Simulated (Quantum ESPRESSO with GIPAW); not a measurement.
# 15N and 73Ge NMR of Ge3N4, calculated, part 2 of 2

Aim: the magnetic shielding of every site in Ge3N4.

Quantum ESPRESSO with GIPAW; PBEsol.

So far. Step 2 (The SCF step): It converged in 12 cycles to an estimated accuracy of 9e-11 Ry, on 40 irreducible k-points.

## (3) GIPAW: job nmr

Level of this step: DFT, PBEsol, plane-wave PAW (pslibrary 1.0.0 recipes), scalar-relativistic, GIPAW shieldings (Quantum ESPRESSO with GIPAW).

A uniform field breaks periodicity, so gipaw.x applies it as a wave of small q and takes the limit. It solves for the first-order states, builds the induced current and gets the field at each nucleus by Biot–Savart; the PAW spheres add what the smooth waves miss near the nuclei. pawproj makes the reconstruction use the PAW data sets' own projectors.

Input file nmr.in:

```
&inputgipaw
  job = 'nmr'
  prefix = 'x'
  tmp_dir = './tmp/'
  restart_mode = 'from_scratch'
  verbosity = 'low'
  q_gipaw = 0.01
  spline_ps = .true.
  conv_threshold = 1.0d-11
  use_nmr_macroscopic_shape = .false.
  pawproj(1) = .true.
  pawproj(2) = .true.
/
```

Started as:

```bash
$ mpirun -np 8 gipaw.x -in nmr.in > nmr.out
```

The log of the run:

```text
[banner, memory and clock lines left out]
[a note of our patched build left out]

     Parallelizing q-star over 1 images

     IMPORTANT: XC functional enforced from input :
     Exchange-correlation= PBESOL
                           (   1   4  10   8   0   0   0)
     Any further DFT definition will be discarded
     Please, verify this is what you really want

     In N.pbesol-n-kjpaw_psl.1.0.0-gipaw.UPF the largest augmentation function (projectors 1 and 4, L = 1) is 9.4 times
     as large as its charge; the limit is 4.5
     Functions over the limit replaced by smooth ones with the moment of the charge, as in the saved run: 2

     Check: negative core charge=   -0.000005
[...]
WARNING: some symmetry operations do not permute x, y and z, so the susceptibility and the shape term are
     wrong: all shieldings move alike (in wurtzite BN nosym gave 13 and 6 ppm more at 3 and 6 points an axis).
     Run pw.x with nosym, and raise the mesh until the susceptibility stays

     alpha_pv=     48.9955 eV

     spline_ps is .false., expect some extrapolation errors

     q-space interpolation up to    66.00 Rydberg

     GIPAW job: nmr
     NMR macroscopic correction: no
[...]
Computing the magnetic susceptibility     isolve=0    ethr=  0.1000E-10
     Starting from scratch
     k-point #    1 of    40      pool #  1    cpu time:       1.3
[...]
End of magnetic susceptibility calculation

     f-sum rule (1st term):
           -76.7303          0.0001          0.0000
            -0.0001        -76.7304          0.0000
             0.0000         -0.0000        -76.7350

     f-sum rule (2nd term):
            -0.8742         -0.0001          0.0000
             0.0001         -0.8742          0.0000
             0.0000          0.0000         -0.8481

     f-sum rule (should be   -77.6044):
           -77.6046         -0.0000          0.0000
             0.0000        -77.6046          0.0000
             0.0000         -0.0000        -77.5831

[... susceptibilities left out ...]
     Contributions to the NMR chemical shifts: -------------------------------

     Macroscopic shape contribution in ppm:                    0.00
             0.0000          0.0000          0.0000
             0.0000          0.0000          0.0000
             0.0000          0.0000          0.0000

     Core contribution in ppm:

     Atom  1  Ge  pos: ( -0.212148  0.660245  0.095750)  core sigma:        2450.56
     Atom  2  Ge  pos: (  0.322137  0.146397  0.287251)  core sigma:        2450.56
     Atom  3  Ge  pos: (  0.465715  0.513848  0.287251)  core sigma:        2450.56
     Atom  4  Ge  pos: (  0.034285  0.352177  0.095750)  core sigma:        2450.56
     Atom  5  Ge  pos: (  0.177863  0.719628  0.095750)  core sigma:        2450.56
     Atom  6  Ge  pos: (  0.712148  0.205780  0.287251)  core sigma:        2450.56
     Atom  7  N   pos: (  0.139899  0.286235  0.287251)  core sigma:         235.22
     Atom  8  N   pos: (  0.317836  0.021962  0.095750)  core sigma:         235.22
     Atom  9  N   pos: ( -0.322062  0.601752  0.287251)  core sigma:         235.22
     Atom 10  N   pos: (  0.822062  0.264273  0.095750)  core sigma:         235.22
     Atom 11  N   pos: (  0.360101  0.579790  0.095750)  core sigma:         235.22
     Atom 12  N   pos: (  0.182164  0.844064  0.287251)  core sigma:         235.22
     Atom 13  N   pos: ( -0.000000  0.577350  0.095750)  core sigma:         235.22
     Atom 14  N   pos: (  0.500000  0.288675  0.287251)  core sigma:         235.22

     Bare contribution in ppm:

     Atom  1  Ge  pos: ( -0.212148  0.660245  0.095750)  bare sigma:          23.71
[...]
Atom  2  Ge  pos: (  0.322137  0.146397  0.287251)  bare sigma:          23.71
[...]
Atom  3  Ge  pos: (  0.465715  0.513848  0.287251)  bare sigma:          23.71
[...]
Atom  4  Ge  pos: (  0.034285  0.352177  0.095750)  bare sigma:          23.71
[...]
Atom  5  Ge  pos: (  0.177863  0.719628  0.095750)  bare sigma:          23.71
[...]
Atom  6  Ge  pos: (  0.712148  0.205780  0.287251)  bare sigma:          23.71
[...]
Atom  7  N   pos: (  0.139899  0.286235  0.287251)  bare sigma:           1.84
[...]
Atom  8  N   pos: (  0.317836  0.021962  0.095750)  bare sigma:           1.84
[...]
Atom  9  N   pos: ( -0.322062  0.601752  0.287251)  bare sigma:           1.84
[...]
Atom 10  N   pos: (  0.822062  0.264273  0.095750)  bare sigma:           1.84
[...]
Atom 11  N   pos: (  0.360101  0.579790  0.095750)  bare sigma:           1.84
[...]
Atom 12  N   pos: (  0.182164  0.844064  0.287251)  bare sigma:           1.84
[...]
Atom 13  N   pos: ( -0.000000  0.577350  0.095750)  bare sigma:         -10.83
[...]
Atom 14  N   pos: (  0.500000  0.288675  0.287251)  bare sigma:         -10.83
[...]
Diamagnetic contribution in ppm:

     Atom  1  Ge  pos: ( -0.212148  0.660245  0.095750)  dia sigma:         282.53
[...]
Atom  7  N   pos: (  0.139899  0.286235  0.287251)  para sigma:         -77.61
[...]
Atom  8  N   pos: (  0.317836  0.021962  0.095750)  para sigma:         -77.61
[...]
Atom  9  N   pos: ( -0.322062  0.601752  0.287251)  para sigma:         -77.61
[...]
Atom 10  N   pos: (  0.822062  0.264273  0.095750)  para sigma:         -77.61
[...]
Atom 11  N   pos: (  0.360101  0.579790  0.095750)  para sigma:         -77.61
[...]
Atom 12  N   pos: (  0.182164  0.844064  0.287251)  para sigma:         -77.61
[...]
Atom 13  N   pos: ( -0.000000  0.577350  0.095750)  para sigma:         -95.37
[...]
Atom 14  N   pos: (  0.500000  0.288675  0.287251)  para sigma:         -95.37
[...]
Paramagnetic US occ-occ contribution in ppm:

     Atom  1  Ge  pos: ( -0.212148  0.660245  0.095750)  para_oo sigma:         -10.37
[...]
Atom  2  Ge  pos: (  0.322137  0.146397  0.287251)  para_oo sigma:         -10.37
[...]
Atom  3  Ge  pos: (  0.465715  0.513848  0.287251)  para_oo sigma:         -10.37
[...]
Atom  4  Ge  pos: (  0.034285  0.352177  0.095750)  para_oo sigma:         -10.37
[...]
Atom  5  Ge  pos: (  0.177863  0.719628  0.095750)  para_oo sigma:         -10.37
[...]
Atom  6  Ge  pos: (  0.712148  0.205780  0.287251)  para_oo sigma:         -10.37
[...]
Atom  7  N   pos: (  0.139899  0.286235  0.287251)  para_oo sigma:          -0.90
[...]
Atom  8  N   pos: (  0.317836  0.021962  0.095750)  para_oo sigma:          -0.90
[...]
Atom  9  N   pos: ( -0.322062  0.601752  0.287251)  para_oo sigma:          -0.90
[...]
Atom 10  N   pos: (  0.822062  0.264273  0.095750)  para_oo sigma:          -0.90
[...]
Atom 11  N   pos: (  0.360101  0.579790  0.095750)  para_oo sigma:          -0.90
[...]
Atom 12  N   pos: (  0.182164  0.844064  0.287251)  para_oo sigma:          -0.90
[...]
Atom 13  N   pos: ( -0.000000  0.577350  0.095750)  para_oo sigma:          -0.87
[...]
Atom 14  N   pos: (  0.500000  0.288675  0.287251)  para_oo sigma:          -0.87
[...]
Paramagnetic US L_R Q_R contribution in ppm:

     Atom  1  Ge  pos: ( -0.212148  0.660245  0.095750)  para_lq sigma:       -1213.56
[...]
Atom  2  Ge  pos: (  0.322137  0.146397  0.287251)  para_lq sigma:       -1213.56
[...]
Atom  3  Ge  pos: (  0.465715  0.513848  0.287251)  para_lq sigma:       -1213.56
[...]
Atom  4  Ge  pos: (  0.034285  0.352177  0.095750)  para_lq sigma:       -1213.56
[...]
Atom  5  Ge  pos: (  0.177863  0.719628  0.095750)  para_lq sigma:       -1213.56
[...]
Atom  6  Ge  pos: (  0.712148  0.205780  0.287251)  para_lq sigma:       -1213.56
[...]
Atom  7  N   pos: (  0.139899  0.286235  0.287251)  para_lq sigma:         -53.55
[...]
Atom  8  N   pos: (  0.317836  0.021962  0.095750)  para_lq sigma:         -53.55
[...]
Atom  9  N   pos: ( -0.322062  0.601752  0.287251)  para_lq sigma:         -53.55
[...]
Atom 10  N   pos: (  0.822062  0.264273  0.095750)  para_lq sigma:         -53.55
[...]
Atom 11  N   pos: (  0.360101  0.579790  0.095750)  para_lq sigma:         -53.55
[...]
Atom 12  N   pos: (  0.182164  0.844064  0.287251)  para_lq sigma:         -53.55
[...]
Atom 13  N   pos: ( -0.000000  0.577350  0.095750)  para_lq sigma:         -53.78
[...]
Atom 14  N   pos: (  0.500000  0.288675  0.287251)  para_lq sigma:         -53.78
[...]
Total NMR chemical shifts in ppm: ---------------------------------------
     (adopting the Simpson convention for anisotropy and asymmetry)-----------

     Atom  1  Ge  pos: ( -0.212148  0.660245  0.095750)  Total sigma:        1241.73
          1242.1329         -2.6893          0.0000
           -37.4782       1207.8869          0.0000
             0.0000         -0.0000       1275.1814

     Ge      1    anisotropy:    -64.67    eta:    0.5515
[...]
Atom  2  Ge  pos: (  0.322137  0.146397  0.287251)  Total sigma:        1241.73
[... its tensor is left out ...]
     Atom  3  Ge  pos: (  0.465715  0.513848  0.287251)  Total sigma:        1241.73
[... its tensor is left out ...]
     Atom  4  Ge  pos: (  0.034285  0.352177  0.095750)  Total sigma:        1241.73
[... its tensor is left out ...]
     Atom  5  Ge  pos: (  0.177863  0.719628  0.095750)  Total sigma:        1241.73
[... its tensor is left out ...]
     Atom  6  Ge  pos: (  0.712148  0.205780  0.287251)  Total sigma:        1241.73
[... its tensor is left out ...]
     Atom  7  N   pos: (  0.139899  0.286235  0.287251)  Total sigma:         111.74
           110.8807         10.2564         -0.0000
             5.1138        122.0981         -0.0000
            -0.0000         -0.0000        102.2457

     N       7    anisotropy:     21.39    eta:    0.3316
[...]
Atom  8  N   pos: (  0.317836  0.021962  0.095750)  Total sigma:         111.74
[... its tensor is left out ...]
     Atom  9  N   pos: ( -0.322062  0.601752  0.287251)  Total sigma:         111.74
[... its tensor is left out ...]
     Atom 10  N   pos: (  0.822062  0.264273  0.095750)  Total sigma:         111.74
[... its tensor is left out ...]
     Atom 11  N   pos: (  0.360101  0.579790  0.095750)  Total sigma:         111.74
[... its tensor is left out ...]
     Atom 12  N   pos: (  0.182164  0.844064  0.287251)  Total sigma:         111.74
[... its tensor is left out ...]
     Atom 13  N   pos: ( -0.000000  0.577350  0.095750)  Total sigma:          81.13
            75.1464         -9.0321          0.0000
             9.0321         75.1464         -0.0000
             0.0000         -0.0000         93.0974

     N      13    anisotropy:     17.95    eta:    0.0000
[...]
Atom 14  N   pos: (  0.500000  0.288675  0.287251)  Total sigma:          81.13
[... its tensor is left out ...]
```

Run time: 40 min. Hardware: 8 MPI ranks of Arm Neoverse V1, shared host; peak memory 1 GiB; 5.3 h of CPU time.

The f-sum rule is met to 0.021 of 77.6 (0.03 %). Converged shieldings require that this miss be small, but a small miss does not prove them. gipaw.x warns that with these symmetry operations the susceptibility and the shape term are unreliable; the other terms are not touched. This build smooths some augmentation functions of the files as it reads them, which, it says, moves results; by how much was not measured here.

From the symmetric part of each tensor, with principal values σ11 ≤ σ22 ≤ σ33: σ_iso is their mean, the span is σ33 − σ11 and the skew 3(σ_iso − σ22)/span. (gipaw.x prints an anisotropy in another convention.)

| site | atom no. | atoms in cell | σ_iso (ppm) | span (ppm) | skew |
| --- | --- | --- | --- | --- | --- |
| Ge | 1 | 6 | 1242 | 77 | -0.38 |
| N(1) | 7 | 6 | 111.7 | 23.8 | 0.60 |
| N(2) | 13 | 2 | 81.1 | 18.0 | 1.00 |

The macroscopic shape term is switched off. For a spherical sample the valence susceptibility of this run would add about 9 ppm to every site, a rough estimate, since the susceptibility converges slowly and lacks part of the PAW terms, above all in hexagonal and trigonal cells. Differences within the crystal don't depend on it, but shieldings of different compounds can't be compared to better than a few ppm without it.

An axis of order three or more runs through N(2), so two principal values coincide and the skew is ±1. In this run the largest span is that of Ge (site symmetry m), with principal values 1199, 1251 and 1275 ppm.

73Ge also has a quadrupolar coupling here. It is not given: on PAW files the efg job of this gipaw.x leaves out the augmentation charge of neighbouring atoms and can miss by tens of per cent.

## (4) NMR parameters by site

Covalently bonded atoms count as neighbours within 1.18 times the sum of their radii. Otherwise a cation's neighbours lie within 1.2 times its shortest bond (1.3 for large cations, each anion's radius taken off where they differ), and an anion's are the cations that count it.

| site | atom no. | atoms in cell | surroundings | bonds (Å) | σ_iso (ppm) |
| --- | --- | --- | --- | --- | --- |
| Ge | 1 | 6 | GeN4 | 1.83 to 1.85 | 1242 |
| N(1) | 7 | 6 | bound to Ge3 | 1.84 to 1.85 | 111.7 |
| N(2) | 13 | 2 | bound to Ge3 | 1.834 | 81.1 |

The 2 N sites spread over 30.6 ppm in shielding, from N(2) (least shielded) to N(1).

Simulated spectrum: 15N static powder, 16.4 T (70.8 MHz), lines broadened by 1.0 ppm; the axis counts ppm from the isotropic position of N(1), as −Δσ; rigid lattice, with dipolar and J couplings left out.

offset (ppm), intensity and a bar:
```
     42.7       0.00 
     40.7       0.00 
     38.8       0.01 
     36.8       0.37 ###########
     36.2       0.62 ###################
     35.0       0.36 ###########
     33.1       0.23 #######
     31.1       0.19 ######
     29.3       0.16 #####
     27.3       0.14 ####
     25.4       0.13 ####
     23.6       0.12 ####
     21.6       0.11 ###
     19.7       0.10 ###
     17.7       0.01 
     15.9       0.00 
     14.0       0.00 
     12.0       0.01 
     10.2       0.05 ##
      8.2       0.56 #################
      6.3       0.71 #####################
      4.8       1.00 ##############################
      4.5       0.96 #############################
      2.5       0.60 ##################
      0.6       0.48 ###############
     -1.4       0.42 #############
     -3.2       0.38 ###########
     -5.2       0.34 ##########
     -7.1       0.32 ##########
     -8.9       0.30 #########
    -10.9       0.28 ########
    -12.8       0.26 ########
    -14.6       0.06 ##
    -16.6       0.00 
    -18.6       0.00 
    -20.4       0.00
```

Most prominent maxima (ppm: height): 36.2: 0.62, 4.8: 1.00.

## (5) Cost against result

Each row names what was changed: another functional shows how far the paramagnetic term hangs on the exchange-correlation form.

Changes of σ_iso (ppm) against the run above (PBEsol, cutoffs 55 and 340 Ry, mesh 4×4×9, 5.5 h). Times are CPU times of pw.x and gipaw.x together, on 8 MPI ranks of Arm Neoverse V1, shared host; on a shared host they are rough.

| run | CPU time | f-sum miss | Ge | N(1) | N(2) |
| --- | --- | --- | --- | --- | --- |
| PBE | 5.4 h | 0.020 | +15.0 | +4.0 | +5.0 |

## (6) What came out

```yaml
15n_shielding_without_shape_term: 81.1, 111.7 ppm
73ge_shielding_without_shape_term: 1242 ppm
```

What this shows: 15N has 2 sites, in the ratio 1:3: N(2) (bound to Ge3) at a shielding of 81.1 and N(1) (bound to Ge3) at a shielding of 111.7 ppm, shape term left out. A shift needs a reference, δ = σ_ref − σ, fixed on measured compounds; for 15N of this kind at this level too few were at hand, or they scattered too widely about a line, so none is given. A finer mesh and a higher cutoff were not carried through on these files. The largest change with the functional is 15.0 ppm in absolute shielding; part of that drops out once each functional has its own reference line. This build of gipaw.x prints that it is not audited and that its numbers are no references by themselves. It also reports spline_ps as false although the input sets it; why was not traced.

[Banner, clock, file and message-heading lines were taken out of the pw.x and gipaw.x logs.]

[Logs are printed without paths, hosts, clocks, repeated set-up lines and the standing remarks that a program may print on its own settings, such as how far it seeks lower states.]

[Hosts, paths, dates, database ids (printed as entryN), source tags and the programs' standing remarks are cut or masked in the printed files.]

[Where no reference line passes its bar on scatter, no shift is given, so a measured shift of this compound may stand uncompared.]

[This study's Quantum ESPRESSO runs used a patched development version (8.0dev).]
